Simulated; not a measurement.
Computed results, one entry a study.

```cif
data_tico
_symmetry_space_group_name_H-M 'Pm-3m'
_symmetry_Int_Tables_number 221
_cell_length_a 2.9853
_cell_length_b 2.9853
_cell_length_c 2.9853
_cell_angle_alpha 90.000
_cell_angle_beta 90.000
_cell_angle_gamma 90.000
_cell_volume 26.61
loop_
_atom_site_label
_atom_site_type_symbol
_atom_site_symmetry_multiplicity
_atom_site_Wyckoff_symbol
_atom_site_fract_x
_atom_site_fract_y
_atom_site_fract_z
_atom_site_occupancy
Ti1 Ti 1 a 0.00000 0.00000 0.00000 1
Co1 Co 1 b 0.50000 0.50000 0.50000 1
_calc_subject 'Electron–phonon scattering in TiCo (Pm-3m)'
_calc_method 'DFT PBE, scalar-relativistic, plane waves, PAW; PAW set soft_1'
_calc_program 'unnamed code'
_calc_settings_of_one_run 'cutoff 420 eV, 12×12×12 k-mesh, Gaussian occupations, smearing width 0.15 eV, collinear spin, 20×20×20 scattering mesh, 4×4×4 q-mesh, PAW set soft 1, starting moments 0 1.09 μB'
_calc_cost '8 runs, 16 min in all on 4 threads of Arm Neoverse V2, shared host (the runs of this entry)'
_calc_notes 'The run is spin-polarised, with a total moment of 0.86 μB a cell (absolute 1.07). The imaginary mode of the coarsest meshes is gone at the same wavevector on the finer ones. In the run quoted no mode is imaginary at the wavevectors of the 4×4×4 mesh; another run of the session found or stopped at an imaginary mode. Only scattering by harmonic phonons counts; impurities, grain boundaries, magnons and spin disorder and thermal expansion are left out. The magnetic order is the one started from and need not be the ground state.'
_calc_run 'PBE, q 4×4×4, k 12×12×12, scattering 20×20×20'
_calc_coupling_constant_lambda 'spin up: 0.632; spin down: 0.166'
_calc_log_mean_phonon_energy_omega_log 'spin up: 19.6 meV; spin down: 21.4 meV'
_calc_states_at_the_fermi_level 'spin up: 1.39 states/eV/spin/cell; spin down: 0.237 states/eV/spin/cell'
_calc_resistivity_at_300_k '20.1 μΩ cm'
_calc_drude_plasma_energy 'spin up: 4.39 eV; spin down: 2.21 eV'
_calc_resistivity_times_mean_free_path '8.38 × 10⁻¹⁶ Ω m²'
_calc_hall_coefficient_at_300_k '61 × 10⁻¹¹ m³/C'
_calc_change_between_its_two_finest_scattering_meshes 'λ 13 %, resistivity at 300 K 5 %'
_calc_time_of_that_run '9.6 min'
```

[Logs are printed without paths, hosts, clocks, repeated set-up lines and the standing remarks that a program may print on its own settings, such as how far it seeks lower states.]

[Hosts, paths, dates, database ids (printed as entryN), source tags and the programs' standing remarks are cut or masked in the printed files.]
